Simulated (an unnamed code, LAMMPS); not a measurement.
# Localised basis functions on amorphous cis-polybutadiene (as short chains C26H42) at 500 K (408 atoms)

Aim: test how closely localised support functions follow the reference on amorphous cis-polybutadiene (as short chains C26H42) at 500 K (408 atoms), and at what cost. A setting counts as converged where the r.m.s. difference of forces stays under 1 % of the r.m.s. force.

Calculated with the unnamed code; Kohn-Sham DFT, PBE+D3(BJ), PAW (set soft_2), plane waves.

## (1) Starting point

The cell holds 408 atoms: 156 C and 252 H. Its edges and angles: a = 16.339 Å, b = 16.339 Å, c = 16.339 Å, α = 90.0°, β = 90.0°, γ = 90.0°. 6 cis-polybutadiene chains of 6 units with methyl end groups placed at random, at 0.81 g/cm³; overlaps pushed apart, then 20 ps at 800 K with MMFF94 bonds, angles, torsions, charges and radii (Halgren, J. Comput. Chem. 17, 490 (1996)) in harmonic and 12-6 forms. Snapshot after 30 ps at 500 K and fixed volume.

Limits known from the start: The network of contacts between molecules at the start is that of the classical potential that made the cell, and needn't be the one that DFT or experiment would give. The density was typed from a rule of thumb and may lie off the real one at this temperature. Sampling is at Γ alone, for a cell whose shortest periodic width is 16 Å.

## (2) How the cell was made

A classical potential supplies the starting structure, since it reaches far longer times than DFT.

This step: classical MD, MMFF94 bonds, angles, torsions, charges and radii (Halgren, J. Comput. Chem. 17, 490 (1996)) in harmonic and 12-6 forms; charges of ions scaled by 0.8 (LAMMPS 22 Jul 2025 - Update 4).

File in.lmp:

```
# amorphous cis-polybutadiene
units real
atom_style full
boundary p p p
bond_style harmonic
angle_style harmonic
dihedral_style opls
improper_style harmonic
special_bonds lj 0 0 0.5 coul 0 0 0.75
read_data data.lmp
neigh_modify delay 0 every 1 check yes one 4000
comm_modify cutoff 12.0
timestep 0.5
thermo_style custom step time temp pe press density
thermo_modify norm yes
# push overlapping molecules apart
pair_style soft 2.6
pair_coeff * * 0.0
variable a equal ramp(1,60)
fix ad all adapt 1 pair soft a * * v_a
velocity all create 800 23302 mom yes dist gaussian
fix lim all nve/limit 0.03
fix lan all langevin 800 800 50 23303 zero yes
thermo 1000
run 3000 post no
unfix ad
pair_style lj/cut/coul/long 9.0
pair_modify mix arithmetic tail yes
pair_coeff 1 1 0.0678 3.3680   # C
pair_coeff 2 2 0.0678 3.5860   # C
pair_coeff 3 3 0.0216 2.5400   # H
kspace_style pppm 1.0e-4
thermo 100
minimize 1e-5 1e-3 300 3000
# [... 15 lines left out ...]
compute msd all msd com yes
thermo 7500
fix md all nvt temp 500 500 100
run 30000 post no
print "== T500: mean square displacement over the hold $(c_msd[4]:%.2f) A^2"
unfix md
uncompute msd
write_dump all custom T500.dump id type xs ys zs modify sort id
```

Launch:

```sh
> lmp -in in.lmp -log none -nocite
```

Numbers of over 12 decimals in the logs are rounded to 6 here.

Log:

```text
LAMMPS (22 Jul 2025 - Update 4)
Reading data file ...
  orthogonal box = (0 0 0) to (16.33906 16.33906 16.33906)
  408 atoms
  orthogonal box = (0 0 0) to (16.33906 16.33906 16.33906)
  402 bonds
  720 angles
  954 dihedrals
  72 impropers
   Step          Time           Temp          PotEng         Press         Density
         0   0              800            0.24610816    -5874.5455      0.80999956
      1000   500            645.41843      1.8755586      16309.31       0.80999956
      2000   1000           591.62053      2.2075518      23648.31       0.80999956
      3000   1500           621.11159      2.1210228      20568.164      0.80999956
PPPM initialization ...
  G vector (1/distance) = 0.24851769
  grid = 6 6 6
  estimated relative force accuracy = 4.2626171e-05
   Step          Time           Temp          PotEng         Press         Density
      3000   1500           621.11159      2.1446995     -10505.424      0.80999956
      3100   1550           621.11159      0.42362249     7446.6885      0.80999956
      3200   1600           621.11159      0.36872309     6993.2514      0.80999956
      3300   1650           621.11159      0.3354756      6579.8363      0.80999956
[... 2 lines left out ...]
  Energy initial, next-to-last, final =
      2.14469948904321  0.335707659012912  0.335475600644261
  Force two-norm initial, final = 983.92778 10.706849
  Iterations, force evaluations = 300 600
   Step          Time           Temp          PotEng         Press         Density
         0   0              800            0.3354756      8854.2139      0.80999956
      1000   500            638.70433      1.9412351      7200.7644      0.80999956
      2000   1000           586.67678      2.1904453      8929.8723      0.80999956
   Step          Time           Temp          PotEng         Press         Density
      2000   1000           586.67678      2.1904453      8929.8723      0.80999956
[... 5 lines left out ...]
   Step          Time           Temp          PotEng         Press         Density
[... 4 lines left out ...]
   Step          Time           Temp          PotEng         Press         Density
[... 2 lines left out ...]
     52500   51500          503.05572      1.7585085      4570.0245      0.80999956
     60000   59000          508.18313      1.7365988      561.36646      0.80999956
     67500   66500          485.53344      1.7705597      686.03582      0.80999956
     72000   71000          497.80613      1.7753126     -1527.4863      0.80999956
== T500: mean square displacement over the hold 36.35 A^2
```

The input also reads data.lmp (atoms, bonds and types; not printed here).

## (3) Plane-wave single point

This run is the reference for what follows, at a cutoff of 420 eV.

File input.yaml:

```yaml
crystal:
  lattice:
    - [16.33906, 0.0, 0.0]
    - [0.0, 16.33906, 0.0]
    - [0.0, 0.0, 16.33906]
  atoms:
    - { symbol: C, position: [0.98554, 0.42302, 0.3516] }
    - { symbol: C, position: [0.03935, 0.45859, 0.28243] }
    - { symbol: C, position: [0.00975, 0.53877, 0.27143] }
    - { symbol: C, position: [0.96489, 0.58028, 0.2114] }
    - { symbol: C, position: [0.92902, 0.53895, 0.14039] }
    - { symbol: C, position: [0.83588, 0.51999, 0.15167] }
    - { symbol: C, position: [0.782, 0.59899, 0.15171] }
    - { symbol: C, position: [0.71177, 0.60396, 0.19449] }
    - { symbol: C, position: [0.69238, 0.54612, 0.26237] }
    - { symbol: C, position: [0.64185, 0.57911, 0.33215] }
    - { symbol: C, position: [0.63483, 0.51285, 0.39544] }
    - { symbol: C, position: [0.57744, 0.4535, 0.40142] }
    - { symbol: C, position: [0.51555, 0.4321, 0.33428] }
    - { symbol: C, position: [0.5062, 0.33868, 0.32968] }
    - { symbol: C, position: [0.43518, 0.31813, 0.38128] }
    - { symbol: C, position: [0.43707, 0.2742, 0.44914] }
    - { symbol: C, position: [0.51316, 0.24711, 0.49619] }
    - { symbol: C, position: [0.52281, 0.15152, 0.48989] }
    - { symbol: C, position: [0.52586, 0.13066, 0.58158] }
    - { symbol: C, position: [0.48033, 0.07929, 0.62503] }
    - { symbol: C, position: [0.41905, 0.02339, 0.59012] }
    - { symbol: C, position: [0.45823, 0.96085, 0.53355] }
    - { symbol: C, position: [0.39028, 0.93531, 0.48007] }
    - { symbol: C, position: [0.38731, 0.93444, 0.39916] }
    - { symbol: C, position: [0.45553, 0.96354, 0.34192] }
    - { symbol: C, position: [0.53584, 0.92247, 0.34291] }
    - { symbol: H, position: [0.98431, 0.46006, 0.40404] }
    - { symbol: H, position: [0.92306, 0.41382, 0.32625] }
    - { symbol: H, position: [0.00654, 0.36234, 0.36736] }
    - { symbol: H, position: [0.02637, 0.41902, 0.22931] }
    - { symbol: H, position: [0.10678, 0.45499, 0.29067] }
    - { symbol: H, position: [0.03225, 0.57374, 0.32143] }
    [... 370 atom lines left out ...]
    - { symbol: H, position: [0.77198, 0.43116, 0.84228] }
    - { symbol: H, position: [0.74344, 0.49272, 0.99023] }
    - { symbol: H, position: [0.71269, 0.58479, 0.94116] }
    - { symbol: H, position: [0.59342, 0.5199, 0.95881] }
    - { symbol: H, position: [0.63728, 0.41768, 0.92931] }
    - { symbol: H, position: [0.61551, 0.49661, 0.85579] }
kpoints:
  mp_grid: { grid: [1, 1, 1] }
hamiltonian:
  xc: pbe
  dispersion: d3bj
scf:
  occupations: { method: fixed }
output:
  forces: true
  stress: true
  populations: true
  dos:
    method: { smearing: { sigma: 0.08 } }
    de: 0.1
    projected: { site_lists: { C: [C], H: [H] } }
  eigenvalues: true
  write_density: true
  write_potential: true
  volumetric_format: npy
```

Launch:

```sh
> dft run input.yaml --threads 8 --pin off --max-ram 15872MiB --backend cpu --events-out ev --progress --plain --runs-dir out
```

Log:

```text
Engine: dft, aarch64-unknown-linux-gnu
Pseudopotentials: kind: paw
Pseudopotential: C, paw, valence charge 4, recommended cutoff 420 eV (normal), C.paw
Pseudopotential: H, paw, valence charge 1, recommended cutoff 420 eV (normal), H.paw
[... 5 lines on functional and potentials left out ...]
Crystal: 408 atoms, lattice volume = 4361.955 Å³
Basis set: ecut = 420 eV, 85159 PW (Γ), exchange–correlation on 240×240×240 points (8 copies of the dense FFT grid, shifted against one another)
Bands: 846, of which v1, the nominal top of the filled ones, is band 438 counted from 1 (437 counted from 0)
Symmetry: 1 space group operations
Space group: P1 (ITA 1), of the structure as read, at distance tolerance 1.6e-4 Å
k-points: 1
[... 5 lines on functional and potentials left out ...]
Initial density: superposition of atomic densities (neutral atoms: chi_scale 0, normalization atom), corrected by the library's trained network
Initial wavefunctions: pseudopotential atomic-orbital guess
Functional: x = pbe(κ = 0.804, μ = 0.219515), c = pbe(β = 0.066725)
SCF iter   1: F=—  HF=-43170.762347 eV  |F-HF|=—  |Δ(HF+E_count)|=         —  Δρ=4.42e-3  dr2=1.09e0  ethr=1.77e-3  ⟨swp⟩=5.0  Hψ=2886  notcnv=0  defer=404
preconditioner: auto → Resta (q_TF=auto, 2.088 Å⁻¹)  ε∞=2.2  [insulator: Δε(μ)=3.852 eV  Ē_g=15.024 eV  n_scr=690 (ndim 8)  ℏωp=16.6 eV  f_vac=0.256  ε∞_Penn≈2.2]
SCF iter   2: F=—  HF=-43170.677770 eV  |F-HF|=—  |Δ(HF+E_count)|=   8.46e-2  Δρ=2.25e-3  dr2=2.49e-1  ethr=1.24e-4  ⟨swp⟩=3.0  Hψ=1415  notcnv=0  defer=404
SCF iter   3: F=—  HF=-43170.730971 eV  |F-HF|=—  |Δ(HF+E_count)|=   5.32e-2  Δρ=1.02e-3  dr2=7.13e-2  ethr=2.84e-5  ⟨swp⟩=3.0  Hψ=835  notcnv=0  defer=406
SCF iter   4: F=—  HF=-43170.729673 eV  |F-HF|=—  |Δ(HF+E_count)|=   1.30e-3  Δρ=3.62e-4  dr2=9.31e-3  ethr=8.14e-6  ⟨swp⟩=3.0  Hψ=884  notcnv=0  defer=406
SCF iter   5: F=—  HF=-43170.730438 eV  |F-HF|=—  |Δ(HF+E_count)|=   7.65e-4  Δρ=1.20e-4  dr2=1.08e-3  ethr=1.06e-6  ⟨swp⟩=2.0  Hψ=857  notcnv=0  defer=406
SCF iter   6: F=—  HF=-43170.730455 eV  |F-HF|=—  |Δ(HF+E_count)|=   1.69e-5  Δρ=6.29e-5  dr2=2.58e-4  ethr=1.23e-7  ⟨swp⟩=2.0  Hψ=870  notcnv=0  defer=406
SCF iter   7: F=—  HF=-43170.730346 eV  |F-HF|=—  |Δ(HF+E_count)|=   1.09e-4  Δρ=2.14e-5  dr2=2.74e-5  ethr=2.95e-8  ⟨swp⟩=2.0  Hψ=870  notcnv=0  defer=406
SCF iter   8: F=—  HF=-43170.730548 eV  |F-HF|=—  |Δ(HF+E_count)|=   2.02e-4  Δρ=6.66e-6  dr2=2.89e-6  ethr=3.12e-9  ⟨swp⟩=2.0  Hψ=1224  notcnv=0  defer=406
SCF iter   9: F=—  HF=-43170.730546 eV  |F-HF|=—  |Δ(HF+E_count)|=   1.84e-6  Δρ=3.83e-6  dr2=9.86e-7  ethr=3.30e-10  ⟨swp⟩=2.0  Hψ=868  notcnv=0  defer=406
SCF iter  10: F=-43170.730545 eV  HF=-43170.730546 eV  |F-HF|=5.98e-8  |Δ(HF+E_count)|=   3.23e-7  Δρ=1.18e-6  dr2=8.96e-8  ethr=1.14e-11  ⟨swp⟩=20.0  Hψ=8658  notcnv=0
SCF 1 converged in 10 iterations: F = -43170.730545 eV  dr2 = 8.96e-8
  greatest PAW one-centre occupation: 0.689 electrons in one spin orbital (limit 2), on the C atom at site 226 (counted from 0), in its partial waves of l = 0
WARN: The input density's exchange-correlation potential varies sharply where the density is thin. Do not read a vacuum level from v_tot or v_xc, or from such a field of the output density. On a cell that repeats whose density bears no net charge and no dipole along the vacuum's axis use v_es (v_loc + v_h of the components); [...]
SCF converged after 10 iterations
Free energy (F): -43170.730545 eV
Harris-Foulkes:  -43170.730546 eV  (|F-HF|=5.98e-8)
Internal energy: -43170.730545 eV  (E = F + TS)
E sigma→0 (E₀):  -43170.730545 eV
Fermi energy:    -0.956153 eV
--- Per-component energies (eV) ---
  E_band       = -6508.117591
  E_kinetic    = 17772.812267
  E_local      = -56738.892726  (includes V_loc(G=0)·N_el)
  E_nonlocal   = 4686.874135
  E_hartree    = 20626.353222
  E_xc         = -9790.353895
  E_vxc        = -12233.101439  (∫ρ·V_xc dr)
  E_paw        = -15648.406355  (= ΣΔE_a)
  E_vpaw       = -1248.164595  (= ΣTr[D̂ρ^β])
  E_aug_tail   = -0.348782  (compensation charges beyond the density's cutoff)
  E_ewald      = -4058.733703
  E_disp       = -20.034707  (pairwise vdW)
  E_smearing   = -0.000000  (= −TS)
  E_closure    = -0.000000  (closes the sum)
  Σ components = -43170.730545   (vs F -43170.730545, Δ=0.00e0)
--- Forces (eV/Å), atoms counted from 1 ---
  atom   1  C      0.06175226    -1.37550719    -1.61097777
  atom   2  C     -0.47109298    -3.00720132    -0.70213222
  atom   3  C     -1.25707436     4.44554562    -2.42816265
  atom   4  C      1.55249065    -1.01705976     1.71421532
  atom   5  C     -0.24492404    -0.84986599    -0.46151748
  atom   6  C     -0.06253079     0.27688453    -1.10831484
  atom   7  C      0.97378518    -0.94283621    -1.02140566
  atom   8  C      0.44969446     1.03494383     0.26954077
  atom   9  C     -0.48980849    -1.36889806    -1.31158759
  atom  10  C     -0.25505989    -1.72206883    -0.83125137
  atom  11  C     -0.97140262    -0.20912365     0.91610580
  atom  12  C      0.40154132     1.27104047    -2.38709366
  atom  13  C      0.95536289    -0.27431827     3.34772940
  atom  14  C     -1.39157045     1.23906250    -1.87617493
[...]
atom 407  H     -0.55729281    -0.41392384     0.13320656
  atom 408  H      0.05156974    -0.28032673     0.10687074
  max |Σ_I F_I| component: 6.99e-5 eV/Å
--- Stress (GPa, compression-positive) ---
        1.642111       0.415691      -0.159237
        0.415691       1.867686      -0.675834
       -0.159237      -0.675834       2.273150
  P = ⅓ Tr σ = 1.9276 GPa (19.276 kbar)
--- Band table (eV) ---
  k-point 0: bands = ["-16.4856", "-16.4655", "-16.3806", "-16.3756", [... 830 levels ...], "10.7383", "10.7670", "10.7772", "10.7803", "10.8073", "10.8311", "10.8471", "10.8566", "10.8623", "10.8781", "10.8895", "10.9206"]
--- Löwdin populations: 408 sites ---
  site symbol       q [e]
     0      C      4.4423
     1      C      4.2583
     2      C      4.1363
[...]
407      H      0.8300
  spilling = 0.012420 (of n_electrons = 876.000000)
```

Elapsed: 2.2 min, on 8 threads of Arm Neoverse V1, shared host; peak memory 7.9 GiB.

Reading the cycles: dr2 is the Hartree energy of the density residual (eV), the measure of convergence; HF is the Harris–Foulkes estimate of the energy, which meets the free energy F at convergence.

The program notes that the exchange-correlation potential is rough where the density is thin.

Numbers from this run:

```
free energy                                      : -43170.7305 eV
free energy per atom                             : -105.8106 eV/atom
SCF cycles                                       : 10
pressure                                         : 1.928 GPa
r.m.s. force component                           : 1.102 eV/Å
longest force                                    : 6.392 eV/Å
Fermi energy                                     : -0.9562 eV
gap (highest filled to lowest empty level) : 3.792 eV
spilling of the projection                       : 0.01242
```

The r.m.s. force component of 1.1 eV/Å sets the scale for the differences below.

## (4) Support functions medium

With localised support functions most steps grow linearly with size, though the diagonalisation grows faster unless the density matrix is cut; this run measures error and cost at this size.

This step: Kohn-Sham DFT, PBE+D3(BJ), PAW (set soft_2), localised support functions (medium) (unnamed code).

input.yaml, the sections that differ from step 3:

```yaml
scf:
  occupations: { method: fixed }
  eigensolver: { kind: { support_functions: { accuracy: medium } } }
  mixing: { beta: 0.4 }
  max_iter: 150
output:
  forces: true
  eigenvalues: true
# crystal, kpoints, hamiltonian: as in step 3
```

Log:

```text
Warning: scf.eigensolver.kind.support_functions: disabling space-group detection — the functions' gradient is summed over unrotated k-points, so no spatial operation reduces the k-mesh or symmetrises the density; time reversal is kept, so that k and −k are solved as one point where they differ and the mesh holds both, and exact exchange and, on two spinor components, a DFT+U term hold to it where the run has them: [...]
settings of this run that can trade accuracy for cost: scf.eigensolver.kind.support_functions [...]
[...]
Crystal: 408 atoms, lattice volume = 4361.955 Å³
Basis set: ecut = 420 eV, 85159 PW (Γ), exchange–correlation on 240×240×240 points (8 copies of the dense FFT grid, shifted against one another)
Bands: 526, of which v1, the nominal top of the filled ones, is band 438 counted from 1 (437 counted from 0)
Symmetry: 1 space group operations
k-points: 1
[...]
SCF iter   1: F=—  HF=-43304.332339 eV  |F-HF|=—  |Δ(HF+E_count)|=         —  Δρ=1.11e-1  dr2=6.42e2  ethr=1.00e-1
[...]
SCF iter  12: F=—  HF=-43172.083935 eV  |F-HF|=—  |Δ(HF+E_count)|=   2.30e-3  Δρ=1.04e-5  dr2=6.55e-6  ethr=5.29e-9  κ⁻¹=8.2e-7(r=7)
SCF iter  13: F=-43172.083932 eV  HF=-43172.083932 eV  |F-HF|=7.44e-7  |Δ(HF+E_count)|=   2.18e-6  Δρ=5.06e-6  dr2=1.00e-6  ethr=7.48e-10
SCF 1 converged in 13 iterations: F = -43172.106046 eV  dr2 = 1.00e-6
[...]
SCF converged after 13 iterations
Stability not checked: this state was not tested for a lower state beside it, because the mixer in use, unlike msr1, does not test its closes by its own steps (another_mixer; see scf.mixing.algorithm and scf.lower_state_search)
Free energy (F): -43172.106046 eV
[...]
Internal energy: -43172.106046 eV  (E = F + TS)
E sigma→0 (E₀):  -43172.106046 eV
Fermi energy:    -0.956355 eV
[...]
Σ components = -43172.106046   (vs F -43172.106046, Δ=0.00e0)
--- Forces (eV/Å), atoms counted from 1 ---
  atom   1  C      0.05645936    -1.38101741    -1.60153607
  atom   2  C     -0.46621551    -3.01039635    -0.71048288
  atom   3  C     -1.25530772     4.44989430    -2.42207875
  atom   4  C      1.55126749    -1.01323909     1.71683707
[...]
atom 408  H      0.05405934    -0.28268196     0.11656296
  max |Σ_I F_I| component: 3.36e-2 eV/Å
--- Band table (eV) ---
[...]
```

Elapsed: 1.9 min, on 8 threads; peak memory 5.9 GiB.

The program notes that the band table was not solved further than the SCF left it and it switched symmetry off.

Keys that differ from the reference: support_functions.accuracy = "medium", scf.max_iter = 150 and scf.mixing.beta = 0.4.

Forces differ from the reference by 5.6 meV/Å r.m.s., 0.51 % of their size, within a tolerance of 1 %; the energy by -3.4 meV/atom.

[end of part 1 of 2]

[Logs are printed without paths, hosts, clocks, repeated set-up lines and the standing remarks that a program may print on its own settings, such as how far it seeks lower states.]

[Hosts, paths, dates, database ids (printed as entryN), source tags and the programs' standing remarks are cut or masked in the printed files.]

[The MMFF94 radii named for the starting cell were scaled by 0.96; in molecules described by MMFF94, hydrogen bound to N, O or S took a small fixed 12-6 site in their place.]
